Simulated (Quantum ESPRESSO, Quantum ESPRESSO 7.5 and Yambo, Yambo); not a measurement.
# A GW chain in Yambo: CuCl (Nantokite)

How does a plane-wave GW calculation on CuCl (Nantokite) run from the first input to the gap?

Main program and level: Quantum ESPRESSO 7.5 and Yambo 5.3.0; PBE and many-body steps on it, plane waves.

The database entry behind the starting cell differs from later determinations by our own check (0.1 to 0.3 % short, probably kX units), so it need not match the best structure at ambient conditions.

In doubt: a PseudoDojo file used here is known to give poor structures and forces, which bears on pressures, cells, forces and phonons.

## (1) Set-up

Symmetry: F-43m, No. 216, cubic system. The conventional cell has a = 5.406 Å, b = 5.406 Å, c = 5.406 Å, α = 90.00°, β = 90.00°, γ = 90.00°. Nearest to Cu lie 4 Cl at 2.34 Å. Nearest to Cl lie 4 Cu at 2.34 Å. Farther neighbours and most contacts between anions are not listed.

The cell and positions come from the Crystallography Open Database and are kept as given unless a step says otherwise.

## (2) Ground state

This step: Quantum ESPRESSO 7.5; DFT, PBE, plane waves, norm-conserving pseudopotentials.

The ground-state density comes first.

pw.in reads:

```
&control
  calculation = 'scf'
  prefix = 'x'
  outdir = 'o'
  pseudo_dir = 'pseudo'
/
&system
  ibrav = 0
  nat = 2
  ntyp = 2
  ecutwfc = 84.0
  nbnd = 18
  force_symmorphic = .true.
/
&electrons
  conv_thr = 1e-10
  electron_maxstep = 80
  mixing_beta = 0.5
/
ATOMIC_SPECIES
  Cu 63.546 Cu.upf
  Cl 35.45 Cl.upf
CELL_PARAMETERS angstrom
  -0.0000000000 2.7028500000 2.7028500000
  2.7028500000 -0.0000000000 2.7028500000
  2.7028500000 2.7028500000 -0.0000000000
ATOMIC_POSITIONS crystal
  Cu 0.0000000000 0.0000000000 0.0000000000
  Cl 0.2500000000 0.2500000000 0.2500000000
K_POINTS automatic
  6 6 6 0 0 0
```

Run with:

```
$ OMP_NUM_THREADS=1 mpirun -n 4 pw.x -nk 4 -in pw.in > pw.out
```

The log of the run:

```text
Program PWSCF v.7.5 starts

     This program is part of the open-source Quantum ESPRESSO suite
     for quantum simulation of materials; please cite
         "P. Giannozzi et al., J. Phys.:Condens. Matter 21 395502 (2009);
         "P. Giannozzi et al., J. Phys.:Condens. Matter 29 465901 (2017);
         "P. Giannozzi et al., J. Chem. Phys. 152 154105 (2020);
     in publications or presentations arising from this work. More details at
     Message from routine setup:
     using ibrav=0 with symmetry is DISCOURAGED, use correct ibrav instead

     G-vector sticks info

     bravais-lattice index     =            0
     lattice parameter (alat)  =       7.2233  a.u.
     unit-cell volume          =     266.4971 (a.u.)^3
     number of atoms/cell      =            2
     number of atomic types    =            2
     number of electrons       =        26.00
     number of Kohn-Sham states=           18
     kinetic-energy cutoff     =      84.0000  Ry
     charge density cutoff     =     336.0000  Ry
     scf convergence threshold =      1.0E-10
     mixing beta               =       0.5000
     number of iterations used =            8  plain     mixing
     Exchange-correlation= PBE
                           (   1   4   3   4   0   0   0)

     celldm(1)=   7.223303  celldm(2)=   0.000000  celldm(3)=   0.000000
     celldm(4)=   0.000000  celldm(5)=   0.000000  celldm(6)=   0.000000

     crystal axes: (cart. coord. in units of alat)
               a(1) = (  -0.000000   0.707107   0.707107 )
               a(2) = (   0.707107  -0.000000   0.707107 )
               a(3) = (   0.707107   0.707107  -0.000000 )

     reciprocal axes: (cart. coord. in units 2 pi/alat)
               b(1) = ( -0.707107  0.707107  0.707107 )
               b(2) = (  0.707107 -0.707107  0.707107 )
               b(3) = (  0.707107  0.707107 -0.707107 )
     Pseudo is Norm-conserving + core correction, Zval = 19.0
     Generated using ONCVPSP code by D. R. Hamann
     Using radial grid of 1492 points,  6 beta functions with:
     Pseudo is Norm-conserving + core correction, Zval =  7.0
     Generated using ONCVPSP code by D. R. Hamann
     Using radial grid of 1028 points,  6 beta functions with:
     Cu               19.00    63.54600     Cu( 1.00)
     Cl                7.00    35.45000     Cl( 1.00)

     24 Sym. Ops. (no inversion) found

   Cartesian axes

     site n.     atom                  positions (alat units)
         1        Cu     tau(   1) = (   0.0000000   0.0000000   0.0000000  )
         2        Cl     tau(   2) = (   0.3535534   0.3535534   0.3535534  )

     number of k points=    16
                       cart. coord. in units 2pi/alat
        k(    1) = (   0.0000000   0.0000000   0.0000000), wk =   0.0092593
        k(    2) = (   0.1178511   0.1178511  -0.1178511), wk =   0.0740741
        k(    3) = (   0.2357023   0.2357023  -0.2357023), wk =   0.0740741
        k(    4) = (  -0.3535534  -0.3535534   0.3535534), wk =   0.0370370
        k(    5) = (   0.2357023   0.0000000  -0.0000000), wk =   0.0555556
        k(    6) = (   0.3535534   0.1178511  -0.1178511), wk =   0.2222222
        k(    7) = (  -0.2357023  -0.4714045   0.4714045), wk =   0.2222222
        k(    8) = (  -0.1178511  -0.3535534   0.3535534), wk =   0.2222222
        k(    9) = (   0.0000000  -0.2357023   0.2357023), wk =   0.1111111
        k(   10) = (   0.4714045   0.0000000  -0.0000000), wk =   0.0555556
     [... 4 further rows ...]
        k(   15) = (  -0.1178511  -0.3535534   0.5892557), wk =   0.2222222
        k(   16) = (  -0.7071068   0.2357023   0.0000000), wk =   0.1111111

     Dense  grid:    27725 G-vectors     FFT dimensions: (  45,  45,  45)

     Initial potential from superposition of free atoms

     starting charge      25.9997, renormalised to      26.0000
     Starting wfcs are   14 randomized atomic wfcs +    4 random wfcs

     per-process dynamical memory:    25.9 Mb

     Self-consistent Calculation

     iteration #  1     ecut=    84.00 Ry     beta= 0.50

     Threshold (ethr) on eigenvalues was too large:
     Diagonalizing with lowered threshold

     total energy              =    -412.04303022 Ry
     estimated scf accuracy    <       0.06510669 Ry

     iteration #  2     ecut=    84.00 Ry     beta= 0.50

     total energy              =    -412.06420816 Ry
     estimated scf accuracy    <       0.04481230 Ry

     iteration #  3     ecut=    84.00 Ry     beta= 0.50

     total energy              =    -412.07073423 Ry
     estimated scf accuracy    <       0.00107357 Ry

     iteration #  4     ecut=    84.00 Ry     beta= 0.50

     total energy              =    -412.07090822 Ry
     estimated scf accuracy    <       0.00026718 Ry

     iteration #  5     ecut=    84.00 Ry     beta= 0.50

     total energy              =    -412.07096997 Ry
     estimated scf accuracy    <       0.00005000 Ry

     iteration #  6     ecut=    84.00 Ry     beta= 0.50

     total energy              =    -412.07098227 Ry
     estimated scf accuracy    <       0.00001583 Ry

     iteration #  7     ecut=    84.00 Ry     beta= 0.50

     total energy              =    -412.07098743 Ry
     estimated scf accuracy    <       0.00000475 Ry

     iteration #  8     ecut=    84.00 Ry     beta= 0.50

     total energy              =    -412.07098796 Ry
     estimated scf accuracy    <       0.00000015 Ry

     iteration #  9     ecut=    84.00 Ry     beta= 0.50

     total energy              =    -412.07098803 Ry
     estimated scf accuracy    <       0.00000003 Ry

     iteration # 10     ecut=    84.00 Ry     beta= 0.50

     total energy              =    -412.07098803 Ry
     estimated scf accuracy    <          4.5E-09 Ry

     iteration # 11     ecut=    84.00 Ry     beta= 0.50

     total energy              =    -412.07098803 Ry
     estimated scf accuracy    <          6.7E-10 Ry

     iteration # 12     ecut=    84.00 Ry     beta= 0.50

     End of self-consistent calculation

          k = 0.0000 0.0000 0.0000 (  3479 PWs)   bands (ev):

  -103.4664 -60.9045 -60.9045 -60.9045  -9.4411   2.6623   2.6623   2.6623
     6.1266   6.1266   7.6222   7.6222   7.6222   8.1554  14.2633  14.2633
    14.2633  19.0394

          k = 0.1179 0.1179-0.1179 (  3482 PWs)   bands (ev):

  -103.4664 -60.9046 -60.9045 -60.9045  -9.3348   2.1625   2.6692   2.6692
     6.1146   6.1146   7.0930   7.4968   7.4968   9.1595  13.7750  14.5814
    14.5814  18.3956

          k = 0.2357 0.2357-0.2357 (  3464 PWs)   bands (ev):

  -103.4664 -60.9048 -60.9045 -60.9045  -9.1095   1.3303   2.6775   2.6775
     6.1435   6.1435   6.5098   7.2227   7.2227  10.2641  13.8221  14.7938
    14.7938  18.8541

          k =-0.3536-0.3536 0.3536 (  3444 PWs)   bands (ev):

     [... further k-points ...]

     highest occupied, lowest unoccupied level (ev):     7.6222    8.1554

!    total energy              =    -412.07098803 Ry
     estimated scf accuracy    <          1.5E-11 Ry

     The total energy is the sum of the following terms:
     one-electron contribution =    -321.44839033 Ry
     hartree contribution      =     170.02892438 Ry
     xc contribution           =     -55.75201323 Ry
     ewald contribution        =    -204.89950885 Ry

     convergence has been achieved in  12 iterations

     XML data file, charge density, pseudopotentials, collected wavefunctions

=------------------------------------------------------------------------------=
   JOB DONE.
=------------------------------------------------------------------------------=
```

Run time: 7.2 s. Hardware: 4 MPI ranks of Arm Neoverse V1, shared host; peak memory 0.25 GiB.

Numbers from this step:

```
total energy               : -5606.5114 eV
gap                        : 0.5332 eV
k of the valence top       : 0, 0, 0
k of the conduction bottom : 0, 0, 0
least direct gap           : 0.5332 eV
```

The gap is direct, at Γ.

## (3) Bands along the symmetry lines

The cheap functional maps the bands first; the places of the edges decide which points the dearer methods must see.

pw.in reads:

```
&control
  calculation = 'bands'
  prefix = 'x'
  outdir = 'o'
  pseudo_dir = 'pseudo'
/
&system
  ibrav = 0
  nat = 2
  ntyp = 2
  ecutwfc = 84.0
  nbnd = 19
  force_symmorphic = .true.
/
&electrons
  conv_thr = 1e-9
  electron_maxstep = 80
  diago_full_acc = .true.
  diago_thr_init = 5e-6
/
ATOMIC_SPECIES
  Cu 63.546 Cu.upf
  Cl 35.45 Cl.upf
CELL_PARAMETERS angstrom
  -0.0000000000 2.7028500000 2.7028500000
  2.7028500000 -0.0000000000 2.7028500000
  2.7028500000 2.7028500000 -0.0000000000
ATOMIC_POSITIONS crystal
  Cu 0.0000000000 0.0000000000 0.0000000000
  Cl 0.2500000000 0.2500000000 0.2500000000
K_POINTS crystal
  50
  0.00000000 0.00000000 0.00000000 1
  -0.06250000 -0.06250000 0.00000000 1
  -0.12500000 -0.12500000 0.00000000 1
  -0.18750000 -0.18750000 0.00000000 1
  -0.25000000 -0.25000000 0.00000000 1
  -0.31250000 -0.31250000 0.00000000 1
  -0.37500000 -0.37500000 0.00000000 1
  -0.43750000 -0.43750000 0.00000000 1
  -0.50000000 -0.50000000 0.00000000 1
  -0.48437500 -0.48437500 0.03125000 1
  -0.46875000 -0.46875000 0.06250000 1
  -0.45312500 -0.45312500 0.09375000 1
  -0.43750000 -0.43750000 0.12500000 1
  -0.42187500 -0.42187500 0.15625000 1
  -0.40625000 -0.40625000 0.18750000 1
  -0.39062500 -0.39062500 0.21875000 1
  -0.37500000 -0.37500000 0.25000000 1
  -0.37500000 0.00000000 0.37500000 1
  -0.32812500 0.00000000 0.32812500 1
  -0.28125000 0.00000000 0.28125000 1
  -0.23437500 0.00000000 0.23437500 1
  -0.18750000 0.00000000 0.18750000 1
  -0.14062500 0.00000000 0.14062500 1
  -0.09375000 0.00000000 0.09375000 1
  -0.04687500 0.00000000 0.04687500 1
  0.00000000 0.00000000 0.00000000 1
  0.00000000 0.00000000 0.06250000 1
  0.00000000 0.00000000 0.12500000 1
  0.00000000 0.00000000 0.18750000 1
  0.00000000 0.00000000 0.25000000 1
  0.00000000 0.00000000 0.31250000 1
  0.00000000 0.00000000 0.37500000 1
  0.00000000 0.00000000 0.43750000 1
  -0.00000000 -0.00000000 0.50000000 1
  -0.06250000 -0.03125000 0.46875000 1
  -0.12500000 -0.06250000 0.43750000 1
  -0.18750000 -0.09375000 0.40625000 1
  -0.25000000 -0.12500000 0.37500000 1
  -0.31250000 -0.15625000 0.34375000 1
  -0.37500000 -0.18750000 0.31250000 1
  -0.43750000 -0.21875000 0.28125000 1
  -0.50000000 -0.25000000 0.25000000 1
  -0.50000000 -0.28125000 0.21875000 1
  -0.50000000 -0.31250000 0.18750000 1
  -0.50000000 -0.34375000 0.15625000 1
  -0.50000000 -0.37500000 0.12500000 1
  -0.50000000 -0.40625000 0.09375000 1
  -0.50000000 -0.43750000 0.06250000 1
  -0.50000000 -0.46875000 0.03125000 1
  -0.50000000 -0.50000000 0.00000000 1
```

The log of the run:

```text
[banner, memory and clock lines left out]
Program PWSCF v.7.5 starts

     Atomic positions and unit cell read from directory:
     o/x.save/

     Message from routine setup:
     using ibrav=0 with symmetry is DISCOURAGED, use correct ibrav instead

     G-vector sticks info

     bravais-lattice index     =            0
     lattice parameter (alat)  =       7.2233  a.u.
     unit-cell volume          =     266.4971 (a.u.)^3
     number of atoms/cell      =            2
     number of atomic types    =            2
     number of electrons       =        26.00
     number of Kohn-Sham states=           19
     kinetic-energy cutoff     =      84.0000  Ry
     charge density cutoff     =     336.0000  Ry
     Exchange-correlation= PBE
                           (   1   4   3   4   0   0   0)

     celldm(1)=   7.223303  celldm(2)=   0.000000  celldm(3)=   0.000000
     celldm(4)=   0.000000  celldm(5)=   0.000000  celldm(6)=   0.000000

     crystal axes: (cart. coord. in units of alat)
               a(1) = (  -0.000000   0.707107   0.707107 )
               a(2) = (   0.707107  -0.000000   0.707107 )
               a(3) = (   0.707107   0.707107  -0.000000 )

     reciprocal axes: (cart. coord. in units 2 pi/alat)
               b(1) = ( -0.707107  0.707107  0.707107 )
               b(2) = (  0.707107 -0.707107  0.707107 )
               b(3) = (  0.707107  0.707107 -0.707107 )
     Pseudo is Norm-conserving + core correction, Zval = 19.0
     Generated using ONCVPSP code by D. R. Hamann
     Using radial grid of 1492 points,  6 beta functions with:
     Pseudo is Norm-conserving + core correction, Zval =  7.0
     Generated using ONCVPSP code by D. R. Hamann
     Using radial grid of 1028 points,  6 beta functions with:
     Cu               19.00    63.54600     Cu( 1.00)
     Cl                7.00    35.45000     Cl( 1.00)

     24 Sym. Ops. (no inversion) found

   Cartesian axes

     site n.     atom                  positions (alat units)
         1        Cu     tau(   1) = (   0.0000000   0.0000000   0.0000000  )
         2        Cl     tau(   2) = (   0.3535534   0.3535534   0.3535534  )

     number of k points=    50
                       cart. coord. in units 2pi/alat
        k(    1) = (   0.0000000   0.0000000   0.0000000), wk =   0.0400000
        k(    2) = (   0.0000000   0.0000000  -0.0883883), wk =   0.0400000
        k(    3) = (   0.0000000   0.0000000  -0.1767767), wk =   0.0400000
[...]
[... 38 further rows ...]
        k(   49) = (   0.0441942  -0.0000000  -0.7071068), wk =   0.0400000
        k(   50) = (   0.0000000   0.0000000  -0.7071068), wk =   0.0400000

     Dense  grid:    27725 G-vectors     FFT dimensions: (  45,  45,  45)

     The potential is recalculated from file :
     o/x.save/charge-density

     Starting wfcs are   14 randomized atomic wfcs +    5 random wfcs

     Band Structure Calculation

     End of band structure calculation

          k = 0.0000 0.0000 0.0000 (  3479 PWs)   bands (ev):

  -103.4665 -60.9046 -60.9046 -60.9046  -9.4411   2.6623   2.6623   2.6623
     6.1266   6.1266   7.6222   7.6222   7.6222   8.1554  14.2633  14.2633
    14.2633  19.0394  19.0395

          k = 0.0000 0.0000-0.0884 (  3483 PWs)   bands (ev):

  -103.4665 -60.9046 -60.9046 -60.9046  -9.4199   2.5682   2.6568   2.6568
[...]
14.3672  18.5788  19.0708

          k = 0.0000 0.0000-0.1768 (  3475 PWs)   bands (ev):

[...]
14.6695  17.6173  19.1633

          k =-0.0000 0.0000-0.2652 (  3487 PWs)   bands (ev):

[...]
k = 0.0000 0.0000-0.3536 (  3479 PWs)   bands (ev):

[...]
k = 0.0000-0.0000-0.4419 (  3467 PWs)   bands (ev):

[...]
k =-0.0000 0.0000-0.5303 (  3451 PWs)   bands (ev):

[...]
k = 0.0000-0.0000-0.6187 (  3443 PWs)   bands (ev):

[...]
k = 0.5303-0.0000-0.5303 (  3444 PWs)   bands (ev):

[...]
k = 0.0000 0.0000 0.0000 (  3479 PWs)   bands (ev):

[...]
k = 0.1326 0.0000-0.7071 (  3448 PWs)   bands (ev):

[...]
k = 0.0884-0.0000-0.7071 (  3452 PWs)   bands (ev):

[...]
k = 0.0442-0.0000-0.7071 (  3458 PWs)   bands (ev):

[...]
18.3747  18.5952  20.2421

          k = 0.0000 0.0000-0.7071 (  3490 PWs)   bands (ev):

  -103.4665 -60.9051 -60.9048 -60.9048  -8.8450   1.0101   2.5332   2.5332
     5.9991   6.2344   6.3166   6.5166   6.5166  11.0414  12.0577  16.3816
    18.5827  18.5827  20.1345

     XML data file, pseudopotentials, collected wavefunctions
```

The job ended after 5.6 s (4 MPI ranks; peak memory 0.22 GiB).

This step gave:

```yaml
gap: 0.5333 eV
k_of_the_valence_top: 0, 0, 0
k_of_the_conduction_bottom: 0, 0, 0
least_direct_gap: 0.5333 eV
```

The gap is 0.533 eV, as in the run before at this level.

The electronic bands at the labelled points (eV, zero at the top of the highest filled band):

```csv
point,band 10,band 11,band 12,band 13,band 14,band 15,band 16,band 17
Γ,-1.50,0.00,0.00,0.00,0.53,6.64,6.64,6.64
halfway,-1.40,-0.64,-0.60,-0.60,2.81,4.95,8.15,8.15
X,-1.39,-1.31,-1.11,-1.11,3.42,4.44,8.76,10.96
halfway,-1.42,-1.35,-1.04,-1.04,3.70,4.63,8.52,10.18
U,-1.42,-1.34,-1.03,-0.88,4.19,5.09,8.04,9.13
jump to K,-1.42,-1.34,-1.03,-0.88,4.19,5.09,8.04,9.13
halfway,-1.44,-0.92,-0.73,-0.26,2.99,5.91,6.68,7.45
Γ,-1.50,0.00,0.00,0.00,0.53,6.64,6.64,6.64
halfway,-1.50,-0.84,-0.26,-0.26,2.19,6.00,7.14,7.14
L,-1.42,-1.37,-0.57,-0.57,2.88,6.80,7.08,7.08
halfway,-1.47,-1.32,-0.90,-0.69,4.13,5.57,6.98,8.22
W,-1.59,-1.32,-1.12,-0.79,5.03,5.20,7.39,7.77
halfway,-1.52,-1.32,-1.11,-0.91,4.04,4.77,8.30,9.07
X,-1.39,-1.31,-1.11,-1.11,3.42,4.44,8.76,10.96
```

[end of part 1 of 2]

[Paths, hosts, dates, memory and timing lines, banners, echoed tables and standing remarks are left out of the program output.]

[Logs are printed without paths, hosts, clocks, repeated set-up lines and the standing remarks that a program may print on its own settings, such as how far it seeks lower states.]

[Runs of the session that timed out or met a known fault of the program may be left out.]

[Hosts, paths, dates, database ids (printed as entryN), source tags and the programs' standing remarks are cut or masked in the printed files.]
